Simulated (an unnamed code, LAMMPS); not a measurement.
**Glassy 62P2O5-14Al2O3-24BaO (mol %) (160 atoms): a short ab initio trajectory**

How do the atoms of glassy 62P2O5-14Al2O3-24BaO (mol %) (160 atoms) move, and what local order do they keep?

Calculated with the unnamed code; Kohn-Sham DFT, PBE, PAW (set soft_2), plane waves.

### 1. Set-up

The cell holds 160 atoms: 36 P, 8 Al, 7 Ba and 109 O. Cell: a = 13.237 Å, b = 13.237 Å, c = 13.237 Å, α = 90.0°, β = 90.0°, γ = 90.0°. 160 atoms (36 P, 8 Al, 7 Ba, 109 O) placed at random at 2.92 g/cm³, melted at 4000 K for 10 ps at fixed volume with the Morse and Coulomb pair potential with partial charges (Pedone, Malavasi, Menziani, Cormack and Segre, J. Phys. Chem. B 110, 11780 (2006)). Quenched from 4000 K to 300 K at 1000 K/ps and fixed volume, held 10 ps at zero pressure.

Limits known from the start: The quench rate of 1000 K/ps far exceeds what a furnace or splat quench reaches, so expect more defects and frozen-in strain than in a real sample. The network of bonds at the start is that of the classical potential that made the cell. The Brillouin zone is sampled at Γ only, in a cell whose shortest periodic width is 13 Å. Spin–orbit coupling is left out, which matters for the levels of the heavy elements.

### 2. How the cell was made

A classical potential makes the cell.

This step: classical MD, Morse and Coulomb pair potential with partial charges (Pedone, Malavasi, Menziani, Cormack and Segre, J. Phys. Chem. B 110, 11780 (2006)) (LAMMPS 22 Jul 2025 - Update 4).

File in.lmp:

```
# melt-quench of P36Al8Ba7O109
units metal
atom_style charge
boundary p p p
region box block 0 13.1970 0 13.1970 0 13.1970
create_box 4 box
mass 1 30.9738   # P
mass 2 26.9815   # Al
mass 3 137.3270   # Ba
mass 4 15.9990   # O
create_atoms 1 random 36 314820 NULL overlap 1.5 maxtry 2000
create_atoms 2 random 8 314827 NULL overlap 1.5 maxtry 2000
create_atoms 3 random 7 314834 NULL overlap 1.5 maxtry 2000
create_atoms 4 random 109 314841 NULL overlap 1.5 maxtry 2000
pair_style hybrid/overlay pedone 5.5 coul/long 8.0
pair_coeff * * coul/long
pair_coeff 1 4 pedone 0.831326 2.585833 1.800790 1   # P-O
pair_coeff 2 4 pedone 0.361581 1.900442 2.164818 0.9   # Al-O
pair_coeff 3 4 pedone 0.065011 1.547596 3.393410 5   # Ba-O
pair_coeff 4 4 pedone 0.042395 1.379316 3.618701 22   # O-O
set type 1 charge 3
set type 2 charge 1.8
set type 3 charge 1.2
set type 4 charge -1.2
kspace_style pppm 1.0e-4
neigh_modify delay 0 every 1 check yes
thermo_style custom step time temp pe press density
thermo_modify norm yes
timestep 0.002
thermo 100
min_style cg
minimize 1e-4 1e-4 200 2000
reset_timestep 0
velocity all create 4000 314821 mom yes dist gaussian
# [... 11 lines left out ...]
fix md all nvt temp 4000 300 0.2
run 1850 post no
unfix md
thermo 1666
fix md all npt temp 300 300 0.2 iso 0 0 2
run 5000 post no
unfix md
write_dump all custom glass.dump id type xs ys zs modify sort id
```

The run is started by

```sh
lmp -in in.lmp -log none -nocite
```

Numbers of over 12 decimals in the logs are rounded to 6 here.

Log:

```text
LAMMPS (22 Jul 2025 - Update 4)
Created orthogonal box = (0 0 0) to (13.197 13.197 13.197)
Created 36 atoms
Created 8 atoms
Created 7 atoms
Created 109 atoms
PPPM initialization ...
  G vector (1/distance) = 0.38535206
  grid = 15 15 15
  estimated relative force accuracy = 6.3570345e-05
   Step          Time           Temp          PotEng         Press         Density
         0   0              0             -2.1274662      593839.36      2.9159772
       100   0.2            0             -20.078372     -4376.2044      2.9159772
       112   0.224          0             -20.114845     -9067.7751      2.9159772
Minimization stats:
  Stopping criterion = energy tolerance
  Energy initial, next-to-last, final =
     -2.12746618300488  -20.1132619497153  -20.1148450252636
  Force two-norm initial, final = 457.53734 3.7972612
  Iterations, force evaluations = 112 149
   Step          Time           Temp          PotEng         Press         Density
         0   0              4000          -20.114845      29136.785      2.9159772
       500   1              1902.5226     -19.999154      10230.269      2.9159772
      1000   2              1926.8265     -19.97267       28293.363      2.9159772
   Step          Time           Temp          PotEng         Press         Density
      1000   2              1926.8265     -19.97267       28293.363      2.9159772
      1666   3.332          4461.5588     -19.633884      46898.243      2.9159772
      2499   4.998          3584.1852     -19.637378      39921.807      2.9159772
      3332   6.664          4185.8713     -19.697358      8879.0695      2.9159772
      4165   8.33           4215.3196     -19.761342      62616.166      2.9159772
      4998   9.996          3995.8605     -19.727099      66640.713      2.9159772
[... 2 lines left out ...]
   Step          Time           Temp          PotEng         Press         Density
[... 12 lines left out ...]
   Step          Time           Temp          PotEng         Press         Density
[... 1 line left out ...]
      8330   16.66          291.38852     -20.279359      4788.8602      2.8915671
      9996   19.992         313.95643     -20.272269      13237.124      2.8989671
     11662   23.324         274.70198     -20.272159      16877.451      2.9102374
     12850   25.7           299.9269      -20.274531     -1600.7215      2.8893144
```

### 3. Dynamics started at 400 K

A Nosé–Hoover thermostat steers the temperature while disturbing the dynamics little. The time step is 1.0 fs.

File input.yaml:

```yaml
crystal:
  lattice:
    - [13.23747, 0.0, 0.0]
    - [0.0, 13.23747, 0.0]
    - [0.0, 0.0, 13.23747]
  atoms:
    - { symbol: P, position: [0.99528, 0.9541, 0.74916] }
    - { symbol: P, position: [0.27526, 0.18947, 0.97901] }
    - { symbol: P, position: [0.92773, 0.49173, 0.67564] }
    - { symbol: P, position: [0.1016, 0.88897, 0.22712] }
    - { symbol: P, position: [0.93831, 0.17201, 0.69385] }
    - { symbol: P, position: [0.59254, 0.78306, 0.01061] }
    - { symbol: P, position: [0.72355, 0.26132, 0.69516] }
    - { symbol: P, position: [0.31513, 0.62033, 0.38442] }
    - { symbol: P, position: [0.1438, 0.7513, 0.48028] }
    - { symbol: P, position: [0.04164, 0.06142, 0.0875] }
    - { symbol: P, position: [0.03879, 0.72592, 0.92942] }
    - { symbol: P, position: [0.08625, 0.50202, 0.15028] }
    - { symbol: P, position: [0.45249, 0.71272, 0.54461] }
    - { symbol: P, position: [0.64923, 0.10191, 0.9346] }
    - { symbol: P, position: [0.17168, 0.17548, 0.4122] }
    - { symbol: P, position: [0.96817, 0.3448, 0.8551] }
    - { symbol: P, position: [0.88604, 0.79761, 0.24143] }
    - { symbol: P, position: [0.48616, 0.40813, 0.70934] }
    - { symbol: P, position: [0.42251, 0.01803, 0.72112] }
    - { symbol: P, position: [0.80045, 0.26468, 0.99174] }
    - { symbol: P, position: [0.21365, 0.23888, 0.63554] }
    - { symbol: P, position: [0.24079, 0.94858, 0.39583] }
    - { symbol: P, position: [0.51395, 0.32878, 0.49061] }
    - { symbol: P, position: [0.47057, 0.39777, 0.17172] }
    - { symbol: P, position: [0.46945, 0.21473, 0.84202] }
    - { symbol: P, position: [0.7282, 0.93858, 0.13213] }
    - { symbol: P, position: [0.61148, 0.13011, 0.41935] }
    - { symbol: P, position: [0.81029, 0.78998, 0.46255] }
    - { symbol: P, position: [0.61983, 0.47407, 0.33682] }
    - { symbol: P, position: [0.77783, 0.75516, 0.78139] }
    - { symbol: P, position: [0.67326, 0.56067, 0.00985] }
    - { symbol: P, position: [0.38291, 0.86431, 0.07732] }
    [... 122 atom lines left out ...]
    - { symbol: O, position: [0.29183, 0.79586, 0.07397] }
    - { symbol: O, position: [0.58396, 0.4641, 0.72937] }
    - { symbol: O, position: [0.91701, 0.43614, 0.91324] }
    - { symbol: O, position: [0.71642, 0.1092, 0.45514] }
    - { symbol: O, position: [0.97632, 0.81297, 0.96881] }
    - { symbol: O, position: [0.82979, 0.2172, 0.0985] }
kpoints:
  mp_grid: { grid: [1, 1, 1] }
hamiltonian:
  xc: pbe
scf:
  occupations: { method: fixed }
output:
  forces: true
md:
  timestep: 1.0
  n_steps: 63
  ensemble: nvt_nose_hoover
  temperature: 400
  initial_velocities: maxwell_boltzmann
  seed: 627
```

The run is started by

```sh
dft run input.yaml --threads 4 --pin off --max-ram 8192MiB --backend cpu --events-out ev --progress --plain --runs-dir out
```

Log:

```text
Warning: md: disabling space-group detection — thermal motion breaks the input geometry's symmetry, so no spatial operation reduces the k-mesh or symmetrises the density; time reversal is kept, so that k and −k are solved as one point where they differ and the mesh holds both, and exact exchange and, on two spinor components, a DFT+U term hold to it where the run has them: [...]
Engine: dft, x86_64-unknown-linux-gnu
Pseudopotentials: kind: paw
Pseudopotential: P, paw, valence charge 5, recommended cutoff 420 eV (normal), P.paw
Pseudopotential: Al, paw, valence charge 3, recommended cutoff 420 eV (normal), Al.paw
Pseudopotential: Ba, paw, valence charge 10, recommended cutoff 420 eV (normal), Ba.paw
Pseudopotential: O, paw, valence charge 6, recommended cutoff 420 eV (normal), O.paw
[... 5 lines on functional and potentials left out ...]
Crystal: 160 atoms, lattice volume = 2319.610 Å³
Basis set: ecut = 420 eV, 45385 PW (Γ), exchange–correlation on 180×180×180 points (8 copies of the dense FFT grid, shifted against one another)
Bands: 624, of which v1, the nominal top of the filled ones, is band 464 counted from 1 (463 counted from 0)
Symmetry: 1 space group operations
k-points: 1
[... 9 lines on functional and potentials left out ...]
Initial density: superposition of atomic densities (neutral atoms: chi_scale 0, normalization atom), corrected by the library's trained network
Initial wavefunctions: pseudopotential atomic-orbital guess
Functional: x = pbe(κ = 0.804, μ = 0.219515), c = pbe(β = 0.066725)
SCF iter   1: F=—  HF=-135073.228841 eV  |F-HF|=—  |Δ(HF+E_count)|=         —  Δρ=5.21e-3  dr2=1.02e0  ethr=1.77e-3  ⟨swp⟩=7.0  Hψ=2265  notcnv=0  defer=157
preconditioner: auto → Resta (q_TF=auto, 2.342 Å⁻¹)  ε∞=3.1  [insulator: Δε(μ)=2.098 eV  Ē_g=16.158 eV  n_scr=484 (ndim 8)  ℏωp=23.3 eV  f_vac=0.182  ε∞_Penn≈3.1]
SCF iter   2: F=—  HF=-135073.018070 eV  |F-HF|=—  |Δ(HF+E_count)|=   2.11e-1  Δρ=2.77e-3  dr2=2.06e-1  ethr=1.10e-4  ⟨swp⟩=4.0  Hψ=1054  notcnv=0  defer=158
SCF iter   3: F=—  HF=-135072.979118 eV  |F-HF|=—  |Δ(HF+E_count)|=   3.90e-2  Δρ=1.12e-3  dr2=6.21e-2  ethr=2.22e-5  ⟨swp⟩=4.0  Hψ=879  notcnv=0  defer=145
automatic band count: iteration 3 solves 611 bands in place of 624: the levels show a gap, and the empty bands left out lie too high to hold charge; the band table lists the bands solved (type scf.n_extra_bands for more)
SCF iter   4: F=—  HF=-135072.962317 eV  |F-HF|=—  |Δ(HF+E_count)|=   1.68e-2  Δρ=4.66e-4  dr2=5.93e-3  ethr=6.70e-6  ⟨swp⟩=4.0  Hψ=884  notcnv=0  defer=145
SCF iter   5: F=—  HF=-135072.961674 eV  |F-HF|=—  |Δ(HF+E_count)|=   6.42e-4  Δρ=2.76e-4  dr2=1.55e-3  ethr=6.39e-7  ⟨swp⟩=3.0  Hψ=1018  notcnv=0  defer=145
SCF iter   6: F=—  HF=-135072.961529 eV  |F-HF|=—  |Δ(HF+E_count)|=   1.45e-4  Δρ=8.11e-5  dr2=1.40e-4  ethr=1.67e-7  ⟨swp⟩=3.0  Hψ=949  notcnv=0  defer=145
SCF iter   7: F=—  HF=-135072.961590 eV  |F-HF|=—  |Δ(HF+E_count)|=   6.11e-5  Δρ=3.80e-5  dr2=3.01e-5  ethr=1.51e-8  ⟨swp⟩=3.0  Hψ=1038  notcnv=0  defer=145
SCF iter   8: F=—  HF=-135072.962634 eV  |F-HF|=—  |Δ(HF+E_count)|=   1.04e-3  Δρ=1.16e-5  dr2=3.02e-6  ethr=3.24e-9  ⟨swp⟩=3.0  Hψ=1086  notcnv=0  defer=145
SCF iter   9: F=—  HF=-135072.962636 eV  |F-HF|=—  |Δ(HF+E_count)|=   1.92e-6  Δρ=5.32e-6  dr2=5.91e-7  ethr=3.25e-10  ⟨swp⟩=3.0  Hψ=949  notcnv=0  defer=145
SCF iter  10: F=—  HF=-135072.962636 eV  |F-HF|=—  |Δ(HF+E_count)|=   1.81e-7  Δρ=2.73e-6  dr2=1.47e-7  ethr=6.37e-11  ⟨swp⟩=3.0  Hψ=1118  notcnv=0  defer=145
SCF iter  11: F=-135072.962636 eV  HF=-135072.962636 eV  |F-HF|=6.87e-9  |Δ(HF+E_count)|=   1.50e-8  Δρ=6.62e-7  dr2=9.92e-9  ethr=1.08e-11  ⟨swp⟩=5.0  Hψ=1771  notcnv=0
SCF 1 converged in 11 iterations: F = -135072.962636 eV  dr2 = 9.92e-9
  greatest PAW one-centre occupation: 0.955 electrons in one spin orbital (limit 2), on the Ba atom at site 44 (counted from 0), in its partial waves of l = 0
md step     0: t =     0.00 fs  T =   400.0 K  F+E_penalty+E_count = -135072.96263599 eV  E_kin = 8.220936 eV  conserved = -135064.74170006 eV  (11 SCF iters)
[... from here on, the SCF cycles and remarks between the steps are left out ...]
md step     1: t =     1.00 fs  T =   408.4 K  F+E_penalty+E_count = -135073.13562562 eV  E_kin = 8.393175 eV  conserved = -135064.74244650 eV  (9 SCF iters)
md step     2: t =     2.00 fs  T =   426.1 K  F+E_penalty+E_count = -135073.50083327 eV  E_kin = 8.756564 eV  conserved = -135064.74421881 eV  (9 SCF iters)
md step     3: t =     3.00 fs  T =   451.7 K  F+E_penalty+E_count = -135074.02971833 eV  E_kin = 9.282787 eV  conserved = -135064.74670992 eV  (9 SCF iters)
md step     4: t =     4.00 fs  T =   483.2 K  F+E_penalty+E_count = -135074.68187862 eV  E_kin = 9.931642 eV  conserved = -135064.74957978 eV  (9 SCF iters)
md step     5: t =     5.00 fs  T =   518.5 K  F+E_penalty+E_count = -135075.41041395 eV  E_kin = 10.656343 eV  conserved = -135064.75251452 eV  (5 SCF iters)
md step     6: t =     6.00 fs  T =   555.1 K  F+E_penalty+E_count = -135076.16704488 eV  E_kin = 11.408630 eV  conserved = -135064.75523788 eV  (4 SCF iters)
md step     7: t =     7.00 fs  T =   590.8 K  F+E_penalty+E_count = -135076.90666290 eV  E_kin = 12.143325 eV  conserved = -135064.75751607 eV  (4 SCF iters)
md step     8: t =     8.00 fs  T =   623.9 K  F+E_penalty+E_count = -135077.59118982 eV  E_kin = 12.822198 eV  conserved = -135064.75917451 eV  (3 SCF iters)
md step     9: t =     9.00 fs  T =   652.8 K  F+E_penalty+E_count = -135078.19248201 eV  E_kin = 13.416885 eV  conserved = -135064.76011175 eV  (3 SCF iters)
md step    10: t =    10.00 fs  T =   676.8 K  F+E_penalty+E_count = -135078.69383717 eV  E_kin = 13.910386 eV  conserved = -135064.76033589 eV  (9 SCF iters)
md step    11: t =    11.00 fs  T =   695.6 K  F+E_penalty+E_count = -135079.08981114 eV  E_kin = 14.296900 eV  conserved = -135064.75996482 eV  (4 SCF iters)
md step    12: t =    12.00 fs  T =   709.4 K  F+E_penalty+E_count = -135079.38445863 eV  E_kin = 14.580121 eV  conserved = -135064.75918765 eV  (4 SCF iters)
md step    13: t =    13.00 fs  T =   718.7 K  F+E_penalty+E_count = -135079.58847039 eV  E_kin = 14.770426 eV  conserved = -135064.75821410 eV  (4 SCF iters)
md step    14: t =    14.00 fs  T =   724.1 K  F+E_penalty+E_count = -135079.71579774 eV  E_kin = 14.881510 eV  conserved = -135064.75725324 eV  (4 SCF iters)
md step    15: t =    15.00 fs  T =   726.3 K  F+E_penalty+E_count = -135079.78023876 eV  E_kin = 14.926978 eV  conserved = -135064.75650328 eV  (4 SCF iters)
md step    16: t =    16.00 fs  T =   725.8 K  F+E_penalty+E_count = -135079.79239352 eV  E_kin = 14.917341 eV  conserved = -135064.75610110 eV  (3 SCF iters)
md step    17: t =    17.00 fs  T =   722.9 K  F+E_penalty+E_count = -135079.75750889 eV  E_kin = 14.857889 eV  conserved = -135064.75609006 eV  (4 SCF iters)
md step    18: t =    18.00 fs  T =   717.6 K  F+E_penalty+E_count = -135079.67485429 eV  E_kin = 14.748097 eV  conserved = -135064.75639017 eV  (4 SCF iters)
md step    19: t =    19.00 fs  T =   709.6 K  F+E_penalty+E_count = -135079.53905946 eV  E_kin = 14.582979 eV  conserved = -135064.75679829 eV  (3 SCF iters)
md step    20: t =    20.00 fs  T =   698.5 K  F+E_penalty+E_count = -135079.34328600 eV  E_kin = 14.356202 eV  conserved = -135064.75704461 eV  (9 SCF iters)
md step    21: t =    21.00 fs  T =   684.3 K  F+E_penalty+E_count = -135079.08338654 eV  E_kin = 14.064163 eV  conserved = -135064.75688261 eV  (4 SCF iters)
md step    22: t =    22.00 fs  T =   667.1 K  F+E_penalty+E_count = -135078.76177264 eV  E_kin = 13.709773 eV  conserved = -135064.75616221 eV  (4 SCF iters)
md step    23: t =    23.00 fs  T =   647.4 K  F+E_penalty+E_count = -135078.38978209 eV  E_kin = 13.304752 eV  conserved = -135064.75487047 eV  (4 SCF iters)
[...]
md step    56: t =    56.00 fs  T =   648.8 K  F+E_penalty+E_count = -135079.82434981 eV  E_kin = 13.334619 eV  conserved = -135064.75487602 eV  (4 SCF iters)
md step    57: t =    57.00 fs  T =   652.7 K  F+E_penalty+E_count = -135079.95404879 eV  E_kin = 13.415466 eV  conserved = -135064.75609318 eV  (4 SCF iters)
md step    58: t =    58.00 fs  T =   657.1 K  F+E_penalty+E_count = -135080.09252219 eV  E_kin = 13.504924 eV  conserved = -135064.75751266 eV  (4 SCF iters)
md step    59: t =    59.00 fs  T =   660.9 K  F+E_penalty+E_count = -135080.21879568 eV  E_kin = 13.582390 eV  conserved = -135064.75876159 eV  (4 SCF iters)
md step    60: t =    60.00 fs  T =   663.2 K  F+E_penalty+E_count = -135080.31453870 eV  E_kin = 13.629888 eV  conserved = -135064.75955020 eV  (9 SCF iters)
md step    61: t =    61.00 fs  T =   663.5 K  F+E_penalty+E_count = -135080.36849962 eV  E_kin = 13.636409 eV  conserved = -135064.75975210 eV  (4 SCF iters)
md step    62: t =    62.00 fs  T =   661.7 K  F+E_penalty+E_count = -135080.37853963 eV  E_kin = 13.599917 eV  conserved = -135064.75941124 eV  (4 SCF iters)
md step    63: t =    63.00 fs  T =   658.2 K  F+E_penalty+E_count = -135080.35109850 eV  E_kin = 13.526831 eV  conserved = -135064.75868995 eV  (9 SCF iters)
SCF converged after 9 iterations
Free energy (F): -135080.351099 eV
Harris-Foulkes:  -135080.351098 eV  (|F-HF|=6.64e-9)
Internal energy: -135080.351099 eV  (E = F + TS)
E sigma→0 (E₀):  -135080.351099 eV
Fermi energy:    4.190790 eV
--- Per-component energies (eV) ---
  E_band       = -4667.464680
  E_kinetic    = 23546.830644
  E_local      = -68372.701529  (includes V_loc(G=0)·N_el)
  E_nonlocal   = 6800.628020
  E_hartree    = 25806.786412
  E_xc         = -11832.718334
  E_vxc        = -13737.847727  (∫ρ·V_xc dr)
  E_paw        = -78103.441141  (= ΣΔE_a)
  E_vpaw       = -4518.221562  (= ΣTr[D̂ρ^β])
  E_aug_tail   = 0.274018  (compensation charges beyond the density's cutoff)
  E_ewald      = -32926.009188
  E_smearing   = -0.000000  (= −TS)
  E_closure    = 0.000000  (closes the sum)
  Σ components = -135080.351099   (vs F -135080.351099, Δ=0.00e0)
--- Forces (eV/Å), atoms counted from 1 ---
  atom   1  P     -1.64614094     0.62362523    -2.64702451
  atom   2  P     -0.02532830    -0.99992817     0.41724352
  atom   3  P      1.21600427     0.57050589     1.68351763
  atom   4  P     -1.01357873     2.56073673     1.04565066
  atom   5  P     -2.98364283     1.00876192    -1.26927337
  atom   6  P     -0.74460648    -0.10118436     1.91727983
  atom   7  P     -1.23463259    -2.14357902     0.91944251
  atom   8  P      0.83654473    -1.62349382     0.02274233
  atom   9  P     -0.09164897    -0.45346763    -0.20360863
  atom  10  P     -2.39181296    -0.86164469    -0.49262066
  atom  11  P     -4.41044385    -1.67795508     0.19141287
  atom  12  P      0.75050550     0.75517853    -3.34442823
  atom  13  P      0.63010756     2.61419029     2.19515956
  atom  14  P      0.84535199    -2.41285779     1.33701570
[...]
atom 159  O      0.04884454     1.54227325     0.00337895
  atom 160  O     -0.32419180    -0.22999627    -0.46010354
  max |Σ_I F_I| component: 1.50e-4 eV/Å
--- MD trajectory: 63 steps, t = 0.0 → 63.0 fs ---
  final state: T = 658.2 K   F+E_penalty+E_count = -135080.35109850 eV   E_kin = 13.526831 eV
  conserved energy: peak-to-peak 1.864e-2 eV (1.165e-4 eV/atom) over 63.0 fs
```

It took 25 min on 4 threads of Intel Xeon Platinum 8488C (Sapphire Rapids), shared host; peak memory 3.6 GiB; 1.5 h of CPU time.

The program notes that it switched symmetry off.

The trajectory, sampled:

| time (fs) | T (K) | potential (meV/atom) | conserved (meV/atom) |
| --- | --- | --- | --- |
| 0.0 | 400 | 0.0 | 0.00 |
| 4.0 | 483 | -10.7 | -0.05 |
| 8.0 | 624 | -28.9 | -0.11 |
| 13.0 | 719 | -41.4 | -0.10 |
| 17.0 | 723 | -42.5 | -0.09 |
| 21.0 | 684 | -38.3 | -0.09 |
| 25.0 | 605 | -28.9 | -0.06 |
| 29.0 | 545 | -22.1 | -0.03 |
| 34.0 | 560 | -25.2 | -0.06 |
| 38.0 | 601 | -31.3 | -0.08 |
| 42.0 | 635 | -36.8 | -0.09 |
| 46.0 | 653 | -40.3 | -0.10 |
| 50.0 | 653 | -41.6 | -0.10 |
| 55.0 | 646 | -42.2 | -0.08 |
| 59.0 | 661 | -45.4 | -0.11 |
| 63.0 | 658 | -46.2 | -0.11 |

Mean square displacement from the first frame to the last: P 0.040 Å², Al 0.084 Å², Ba 0.053 Å², O 0.10 Å².

(Part 1 of 3 ends here.)

[Logs are printed without paths, hosts, clocks, repeated set-up lines and the standing remarks that a program may print on its own settings, such as how far it seeks lower states.]

[Hosts, paths, dates, database ids (printed as entryN), source tags and the programs' standing remarks are cut or masked in the printed files.]
